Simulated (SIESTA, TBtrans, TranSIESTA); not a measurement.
**Green-function transport: point contact of two Rh(111) tips, apexes (Rh and Rh) 3.06 Å apart as built, 3 x 3 cell (relaxed at zero bias, lead layers held)**

The experiment to be met: low-temperature conductance histograms of Rh, Pd, Ir and Pt show a single peak, centred between 1.5 and 2.5 G0, taken as a one-atom contact (Quantum properties of atomic-sized conductors (review, 2002), arXiv cond-mat/0208239). Which level of theory is enough for the transmission of point contact of two Rh(111) tips, apexes (Rh and Rh) 3.06 Å apart as built, 3 x 3 cell (relaxed at zero bias, lead layers held)? The current runs along the third cell vector; the first and last atoms are layers of the leads.

Calculated with SIESTA 5.4.2, TBtrans 5.4.2 and TranSIESTA 5.4.2; PBE, numerical atomic orbitals (SZP), PseudoDojo norm-conserving files converted to PSML; other levels are named step by step, in the first sound run; inputs show where later runs differ.

## 1. Set-up

The cell holds 71 atoms: 71 Rh. Cell: a = 8.125 Å, b = 8.125 Å, c = 24.951 Å, α = 90.0°, β = 90.0°, γ = 60.0°. Regions: left electrode layer, 27 atoms (27 Rh); scattering region, 17 atoms (17 Rh); right electrode layer, 27 atoms (27 Rh). The structure's axis is c.

## 2. Relaxation with the leads held

The cell was put together by a script, and a conductance hangs on how the channel binds, so the channel relaxes first, in a cell of fixed length. The input lists the atoms that are held; the electrode layers are among them, since they must match the electrode run.

Contents of RELAX.fdf:

```
SystemLabel RELAX
NumberOfAtoms 71
NumberOfSpecies 1
%block ChemicalSpeciesLabel
  1 45 Rh
%endblock ChemicalSpeciesLabel
LatticeConstant 1.0 Ang
%block LatticeVectors
  8.124657 0.000000 0.000000
  4.062328 7.036159 0.000000
  0.000000 0.000000 24.951390
%endblock LatticeVectors
AtomicCoordinatesFormat Ang
%block AtomicCoordinatesAndAtomicSpecies
  0.000000 0.000000 1.105626 1
  1.354109 2.345386 1.105626 1
  2.708219 4.690773 1.105626 1
  2.708219 0.000000 1.105626 1
  4.062328 2.345386 1.105626 1
  5.416438 4.690773 1.105626 1
  5.416438 0.000000 1.105626 1
  6.770547 2.345386 1.105626 1
  8.124657 4.690773 1.105626 1
  1.354109 0.781795 3.316877 1
  2.708219 3.127182 3.316877 1
  4.062328 5.472568 3.316877 1
  4.062328 0.781795 3.316877 1
  5.416438 3.127182 3.316877 1
  6.770547 5.472568 3.316877 1
  6.770547 0.781795 3.316877 1
  8.124657 3.127182 3.316877 1
  9.478766 5.472568 3.316877 1
  2.708219 1.563591 5.528129 1
  4.062328 3.908977 5.528129 1
  5.416438 6.254364 5.528129 1
  5.416438 1.563591 5.528129 1
  6.770547 3.908977 5.528129 1
  8.124657 6.254364 5.528129 1
  8.124657 1.563591 5.528129 1
  9.478766 3.908977 5.528129 1
  10.832876 6.254364 5.528129 1
  5.416438 4.690773 7.739380 1
  4.062328 2.345386 7.739380 1
  6.770547 2.345386 7.739380 1
  5.416438 3.127182 9.840069 1
  5.416438 3.127182 12.900069 1
  5.416438 4.690773 15.000758 1
  4.062328 2.345386 15.000758 1
  6.770547 2.345386 15.000758 1
  2.708219 1.563591 17.212010 1
  4.062328 3.908977 17.212010 1
  5.416438 6.254364 17.212010 1
  5.416438 1.563591 17.212010 1
  6.770547 3.908977 17.212010 1
  8.124657 6.254364 17.212010 1
  8.124657 1.563591 17.212010 1
  9.478766 3.908977 17.212010 1
  10.832876 6.254364 17.212010 1
  0.000000 0.000000 19.423261 1
  1.354109 2.345386 19.423261 1
  2.708219 4.690773 19.423261 1
  2.708219 0.000000 19.423261 1
  4.062328 2.345386 19.423261 1
  5.416438 4.690773 19.423261 1
  5.416438 0.000000 19.423261 1
  6.770547 2.345386 19.423261 1
  8.124657 4.690773 19.423261 1
  1.354109 0.781795 21.634513 1
  2.708219 3.127182 21.634513 1
  4.062328 5.472568 21.634513 1
  4.062328 0.781795 21.634513 1
  5.416438 3.127182 21.634513 1
  6.770547 5.472568 21.634513 1
  6.770547 0.781795 21.634513 1
  8.124657 3.127182 21.634513 1
  9.478766 5.472568 21.634513 1
  2.708219 1.563591 23.845764 1
  4.062328 3.908977 23.845764 1
  5.416438 6.254364 23.845764 1
  5.416438 1.563591 23.845764 1
  6.770547 3.908977 23.845764 1
  8.124657 6.254364 23.845764 1
  8.124657 1.563591 23.845764 1
  9.478766 3.908977 23.845764 1
  10.832876 6.254364 23.845764 1
%endblock AtomicCoordinatesAndAtomicSpecies
XC.Functional GGA
XC.Authors PBE
PAO.BasisSize SZP
PAO.EnergyShift 0.01 Ry
PAO.SplitNorm 0.15
Mesh.Cutoff 300 Ry
ElectronicTemperature 800 K
Spin non-polarized
MaxSCFIterations 70
SCF.MustConverge true
SCF.DM.Tolerance 0.0002
SCF.H.Tolerance 0.002 eV
SCF.Mixer.Method Pulay
SCF.Mixer.Weight 0.05
SCF.Mixer.History 10
WriteMullikenPop 1
%block kgrid.MonkhorstPack
  4 0 0 0.0
  0 4 0 0.0
  0 0 2 0.0
%endblock kgrid.MonkhorstPack
MD.TypeOfRun Broyden
MD.Steps 30
MD.MaxForceTol 0.05 eV/Ang
MD.MaxDispl 0.15 Ang
Geometry.Must.Converge false
WriteForces true
WriteMDXmol true
%block Geometry.Constraints
  atom [1 -- 27]
  atom [36 -- 71]
%endblock Geometry.Constraints
```

The run is started by

```bash
OMP_NUM_THREADS=1 mpirun -n 8 siesta RELAX.fdf > relax.out
```

Log:

```text
[set-up: chosen lines alone; mixer, timer, moment and ruler lines and repeats of a warning are left out throughout]
                           *  WELCOME TO SIESTA  *
reinit: Reading from file RELAX.fdf
reinit: System Label: RELAX
Semicore shell(s) with  8 electrons included in the valence for Rh
%block PAO.Basis                 # Define Basis set
# WARNING: This information might be incomplete!
Rh                    5                    # Species label, number of l-shells
 n=4   0   1                         # n, l, Nzeta
   2.635
   1.000
 n=5   0   1                         # n, l, Nzeta
   7.297
   1.000
 n=4   1   1                         # n, l, Nzeta
   2.985
   1.000
 n=5   1   1                         # n, l, Nzeta
   7.297
   1.000
 n=4   2   1                         # n, l, Nzeta
   4.772
   1.000
%endblock PAO.Basis
siesta: System type = bulk
initatomlists: Number of atoms, orbitals, and projectors:     71   923  1278
redata: Spin configuration                          = none
redata: Mesh Cutoff                                 =   300.0000 Ry
redata: Max. number of SCF Iter                     =       70
Total number of electrons:  1207.000000
siesta: k-grid: Number of k-points = 23
  [ 1 -- 27 ]
  [ 36 -- 71 ]
                        Begin Broyden opt. move =      0
Attempting to read DM from file... Failed...
InitMesh: MESH = 80 x 80 x 270 = 1728000
InitMesh: Mesh cutoff (required, used) =   300.000   323.624 Ry
[...]
iscf     Eharris(eV)        E_KS(eV)     FreeEng(eV)     dDmax    Ef(eV) dHmax(eV)
   scf:    1  -223938.812356  -225706.981170  -225708.328707  0.543456 -0.929517 76.540021
   scf:    2  -153361.338584  -204519.522198  -204520.590595  1.769005 -1.697327459.164440
   scf:    3  -224645.829301  -226340.663887  -226342.068978  1.582466 -1.391756 31.192703
   scf:    4  -225950.591861  -226274.574394  -226275.965407  0.156983 -1.448459 39.830367
   scf:    5  -226374.085771  -226390.568680  -226391.919842  0.187861 -1.589054 19.237091
   scf:    6  -226449.521072  -226453.563383  -226455.137711  0.218646 -2.496685 12.300928
   scf:    7  -226479.482678  -226475.695864  -226477.255548  0.210185 -2.777840  6.288771
   scf:    8  -226479.502934  -226483.393216  -226485.050265  0.120770 -3.315765  6.806273
   scf:    9  -226488.190032  -226487.793107  -226489.496096  0.059218 -3.412799  3.721886
   scf:   10  -226485.220893  -226487.916061  -226489.694785  0.067484 -3.538696  6.895212
   scf:   11  -226490.537790  -226492.283079  -226494.064788  0.083570 -3.591378  4.024433
   scf:   12  -226493.705426  -226493.362933  -226495.179039  0.052992 -3.598283  0.681728
[... 123 or more further cycles, with the geometry moves between them ...]
   scf:    4  -226494.269379  -226493.680970  -226495.461551  0.025604 -3.582055  1.789353
   scf:    5  -226493.773201  -226493.752430  -226495.533674  0.003330 -3.582235  1.766071
   scf:    6  -226493.931452  -226493.953072  -226495.739174  0.009874 -3.583215  0.146796
   scf:    7  -226493.949239  -226493.952188  -226495.738518  0.001432 -3.583116  0.153343
   scf:    8  -226493.954964  -226493.954880  -226495.740721  0.001100 -3.582674  0.040709
   scf:    9  -226493.955249  -226493.955084  -226495.740895  0.000945 -3.582245  0.024532
   scf:   10  -226493.955075  -226493.955187  -226495.741024  0.002291 -3.581047  0.036799
   scf:   11  -226493.955533  -226493.955485  -226495.741149  0.000474 -3.580764  0.014683
   scf:   12  -226493.955399  -226493.955460  -226495.741180  0.000401 -3.580707  0.008532
   scf:   13  -226493.955476  -226493.955472  -226495.741185  0.000151 -3.580759  0.006632
   scf:   14  -226493.955335  -226493.955407  -226495.741197  0.000630 -3.580921  0.001128
   scf:   15  -226493.955409  -226493.955408  -226495.741197  0.000028 -3.580924  0.001284
SCF Convergence by DM+H criterion
max |DM_out - DM_in|         :     0.0000275832
max |H_out - H_in|      (eV) :     0.0012839530
SCF cycle converged after 15 iterations
[...]
siesta: E_KS(eV) =          -226493.9554
[...]
Max    0.020406    constrained
[...]
outcoor: Relaxed atomic coordinates (Ang):
[...]
siesta: Final energy (eV):
siesta:  Band Struct. =  -37106.546001
siesta:       Kinetic =   74971.009827
siesta:       Hartree =  425074.215922
siesta:         Edftu =       0.000000
siesta:       Eso     =       0.000000
siesta:    Ext. field =       0.000000
siesta:         Exch. =  -34335.162053
siesta:         Corr. =   -2170.072266
siesta:     Bulk bias =       0.000000
siesta:   Exch.-corr. =  -36505.234319
siesta:  Ion-electron = -931971.249047
siesta:       Ion-ion =  241937.302208
siesta:       Ekinion =       0.000000
siesta: D3 dispersion =       0.000000
siesta:         Total = -226493.955408
siesta:         Fermi =      -3.580924
[...]
WARNING: BASIS_ENTHALPY and BASIS_HARRIS_ENTHALPY files are deprecated. They will be removed in future releases.
[...]
Job completed
Job completed
```

Wall time 46 min (8 MPI ranks of Arm Neoverse V2, shared host); peak memory 2.2 GiB.

The steps of the relaxation:

| step | energy less that of the first step (eV) |
| --- | --- |
| 1 | 0.0000 |
| 2 | -0.2186 |
| 3 | -0.4427 |
| 4 | -0.3985 |
| 5 | -0.4857 |
| 6 | -0.4838 |
| 7 | -0.4936 |
| 8 | -0.5017 |
| 9 | -0.5032 |

The atoms that moved most (Å):

| atom | dx | dy | dz | length |
| --- | --- | --- | --- | --- |
| Rh32 | 0.001 | 0.001 | 0.119 | 0.119 |
| Rh31 | 0.003 | 0.002 | -0.110 | 0.111 |
| Rh35 | -0.051 | 0.030 | 0.086 | 0.104 |
| Rh33 | 0.000 | -0.059 | 0.086 | 0.104 |
| Rh34 | 0.053 | 0.030 | 0.083 | 0.103 |
| Rh29 | 0.054 | 0.031 | -0.079 | 0.100 |
| Rh28 | 0.001 | -0.065 | -0.075 | 0.099 |
| Rh30 | -0.056 | 0.033 | -0.075 | 0.099 |

Numbers from this step:

```
free energy                            : -226495.7412 eV
Fermi energy                           : -3.581 eV
orbitals                               : 923
largest force component on a free atom : 0.02041 eV/Å
geometry steps                         : 10
```

The path lists 9 of the run's 10 geometries; the energy of the last one is missing from the table. From the first geometry to the last the energy changes by -0.504 eV.

## 3. The electrode

This step: PBE, numerical atomic orbitals (SZP), PseudoDojo norm-conserving files converted to PSML; periodic bulk run (SIESTA 5.4.2).

System of this step: principal layer of the lead. The cell holds 27 atoms: 27 Rh. Its edges and angles: a = 8.125 Å, b = 8.125 Å, c = 6.634 Å, α = 90.0°, β = 90.0°, γ = 60.0°. The structure's axis is c.

First the electrode alone: a periodic run of one principal layer, saved for the self-energies. Its Fermi level is the reference for all that follows.

Contents of ELEC.fdf:

```
SystemLabel ELEC
NumberOfAtoms 27
NumberOfSpecies 1
%block ChemicalSpeciesLabel
  1 45 Rh
%endblock ChemicalSpeciesLabel
LatticeConstant 1.0 Ang
%block LatticeVectors
  8.124657 0.000000 0.000000
  4.062328 7.036159 0.000000
  0.000000 0.000000 6.633755
%endblock LatticeVectors
AtomicCoordinatesFormat Ang
%block AtomicCoordinatesAndAtomicSpecies
  0.000000 0.000000 1.105626 1
  1.354109 2.345386 1.105626 1
  2.708219 4.690773 1.105626 1
  2.708219 0.000000 1.105626 1
  4.062328 2.345386 1.105626 1
  5.416438 4.690773 1.105626 1
  5.416438 0.000000 1.105626 1
  6.770547 2.345386 1.105626 1
  8.124657 4.690773 1.105626 1
  1.354109 0.781795 3.316877 1
  2.708219 3.127182 3.316877 1
  4.062328 5.472568 3.316877 1
  4.062328 0.781795 3.316877 1
  5.416438 3.127182 3.316877 1
  6.770547 5.472568 3.316877 1
  6.770547 0.781795 3.316877 1
  8.124657 3.127182 3.316877 1
  9.478766 5.472568 3.316877 1
  2.708219 1.563591 5.528129 1
  4.062328 3.908977 5.528129 1
  5.416438 6.254364 5.528129 1
  5.416438 1.563591 5.528129 1
  6.770547 3.908977 5.528129 1
  8.124657 6.254364 5.528129 1
  8.124657 1.563591 5.528129 1
  9.478766 3.908977 5.528129 1
  10.832876 6.254364 5.528129 1
%endblock AtomicCoordinatesAndAtomicSpecies
XC.Functional GGA
XC.Authors PBE
PAO.BasisSize SZP
PAO.EnergyShift 0.01 Ry
PAO.SplitNorm 0.15
Mesh.Cutoff 300 Ry
ElectronicTemperature 300 K
Spin non-polarized
MaxSCFIterations 200
SCF.MustConverge true
SCF.DM.Tolerance 0.0001
SCF.H.Tolerance 0.001 eV
SCF.Mixer.Method Pulay
SCF.Mixer.Weight 0.05
SCF.Mixer.History 10
WriteMullikenPop 1
%block kgrid.MonkhorstPack
  4 0 0 0.0
  0 4 0 0.0
  0 0 14 0.0
%endblock kgrid.MonkhorstPack
Diag.ParallelOverK true
TS.HS.Save true
TS.DE.Save true
```

The run is started by

```bash
OMP_NUM_THREADS=1 mpirun -n 8 siesta ELEC.fdf > periodic.lead.out
```

Log:

```text
[set-up: chosen lines alone; mixer, timer, moment and ruler lines and repeats of a warning are left out throughout]
                           *  WELCOME TO SIESTA  *
reinit: Reading from file ELEC.fdf
reinit: System Label: ELEC
Semicore shell(s) with  8 electrons included in the valence for Rh
%block PAO.Basis                 # Define Basis set
# WARNING: This information might be incomplete!
Rh                    5                    # Species label, number of l-shells
 n=4   0   1                         # n, l, Nzeta
   2.635
   1.000
 n=5   0   1                         # n, l, Nzeta
   7.297
   1.000
 n=4   1   1                         # n, l, Nzeta
   2.985
   1.000
 n=5   1   1                         # n, l, Nzeta
   7.297
   1.000
 n=4   2   1                         # n, l, Nzeta
   4.772
   1.000
%endblock PAO.Basis
siesta: System type = bulk
initatomlists: Number of atoms, orbitals, and projectors:     27   351   486
redata: Spin configuration                          = none
redata: Mesh Cutoff                                 =   300.0000 Ry
redata: Max. number of SCF Iter                     =      200
Total number of electrons:   459.000000
siesta: k-grid: Number of k-points = 124
Attempting to read DM from file... Failed...
InitMesh: MESH = 80 x 80 x 72 = 460800
InitMesh: Mesh cutoff (required, used) =   300.000   325.573 Ry
[...]
iscf     Eharris(eV)        E_KS(eV)     FreeEng(eV)     dDmax    Ef(eV) dHmax(eV)
   scf:    1   -85971.179471   -86115.057544   -86115.107884  0.543287 -0.628517  6.997541
   scf:    2   -86123.365044   -86119.245986   -86119.296909  0.023567 -0.842170  6.430053
   scf:    3   -86155.198750   -86142.607119   -86142.676702  0.203206 -3.246347  0.263806
   scf:    4   -86142.389305   -86142.567050   -86142.630488  0.017453 -2.998161  0.459800
   scf:    5   -86142.709516   -86142.643341   -86142.707830  0.005823 -3.084628  0.240273
   scf:    6   -86142.683300   -86142.670636   -86142.736911  0.006513 -3.180689  0.020784
   scf:    7   -86142.670771   -86142.670948   -86142.736796  0.001179 -3.163379  0.026222
   scf:    8   -86142.670488   -86142.670727   -86142.736509  0.000222 -3.160008  0.035096
   scf:    9   -86142.671493   -86142.671144   -86142.737004  0.000479 -3.166878  0.017679
mix: Pulay -- inversion failed, > SVD [rank/size] 4 / 8
   scf:   10   -86142.671241   -86142.671205   -86142.737143  0.000261 -3.170879  0.007145
   scf:   11   -86142.671212   -86142.671209   -86142.737159  0.000064 -3.171819  0.004745
   scf:   12   -86142.671193   -86142.671203   -86142.737172  0.000104 -3.173591  0.000457
   scf:   13   -86142.671197   -86142.671200   -86142.737172  0.000011 -3.173765  0.000002
SCF Convergence by DM+H criterion
max |DM_out - DM_in|         :     0.0000106943
max |H_out - H_in|      (eV) :     0.0000023110
SCF cycle converged after 13 iterations
[...]
siesta: E_KS(eV) =           -86142.6712
[...]
Max    0.015645    constrained
[...]
siesta: Final energy (eV):
siesta:  Band Struct. =  -14010.517623
siesta:       Kinetic =   28483.586851
siesta:       Hartree =   14117.638339
siesta:         Edftu =       0.000000
siesta:       Eso     =       0.000000
siesta:    Ext. field =       0.000000
siesta:         Exch. =  -13059.527486
siesta:         Corr. =    -830.443334
siesta:     Bulk bias =       0.000000
siesta:   Exch.-corr. =  -13889.970820
siesta:  Ion-electron =  -59212.449166
siesta:       Ion-ion =  -55641.476404
siesta:       Ekinion =       0.000000
siesta: D3 dispersion =       0.000000
siesta:         Total =  -86142.671200
siesta:         Fermi =      -3.173765
[...]
WARNING: BASIS_ENTHALPY and BASIS_HARRIS_ENTHALPY files are deprecated. They will be removed in future releases.
[...]
Mulliken Atomic Populations:
Atom #   charge [q] valence [e]  Species
     1    -0.000037   17.000037  Rh
     2    -0.000009   17.000009  Rh
     3    -0.000009   17.000009  Rh
     4    -0.000009   17.000009  Rh
     5     0.000043   16.999957  Rh
     6    -0.000009   17.000009  Rh
     7    -0.000009   17.000009  Rh
     8    -0.000009   17.000009  Rh
     9     0.000043   16.999957  Rh
    10    -0.000014   17.000014  Rh
    11     0.000005   16.999995  Rh
    12    -0.000014   17.000014  Rh
    13     0.000005   16.999995  Rh
    14     0.000005   16.999995  Rh
    15     0.000010   16.999990  Rh
    16    -0.000014   17.000014  Rh
    17     0.000010   16.999990  Rh
    18     0.000010   16.999990  Rh
    19     0.000010   16.999990  Rh
    20     0.000010   16.999990  Rh
    21    -0.000014   17.000014  Rh
    22     0.000010   16.999990  Rh
    23     0.000005   16.999995  Rh
    24     0.000005   16.999995  Rh
    25    -0.000014   17.000014  Rh
    26     0.000005   16.999995  Rh
    27    -0.000014   17.000014  Rh
--------------------
 Total    -0.000000
[...]
Job completed
Job completed
```

Run time: 41 s. Hardware: 8 MPI ranks; peak memory 1.8 GiB.

Numbers from this step:

- free energy: -86142.7372 eV
- Fermi energy: -3.174 eV
- orbitals: 351
- largest coupling past the next principal layer: 0 eV

SIESTA lists orbital radii in bohr. The longest on the lead's atoms, 7.30 bohr, is 3.86 Å, so two such orbitals overlap up to 7.72 Å; the nearest atoms of layers two apart are 8.98 Å apart. The projectors of the pseudopotentials let the Hamiltonian reach a little farther than the overlap.

The open system couples each principal layer to its neighbours alone. The stored Hamiltonian has no element past the next layer.

(Continued in part 2 of 4.)

[Logs are printed without paths, hosts, clocks, repeated set-up lines and the standing remarks that a program may print on its own settings, such as how far it seeks lower states.]

[Hosts, paths, dates, database ids (printed as entryN), source tags and the programs' standing remarks are cut or masked in the printed files.]

[The hand estimate by Mott's formula is printed only where it lies within 25 % of the full integral.]
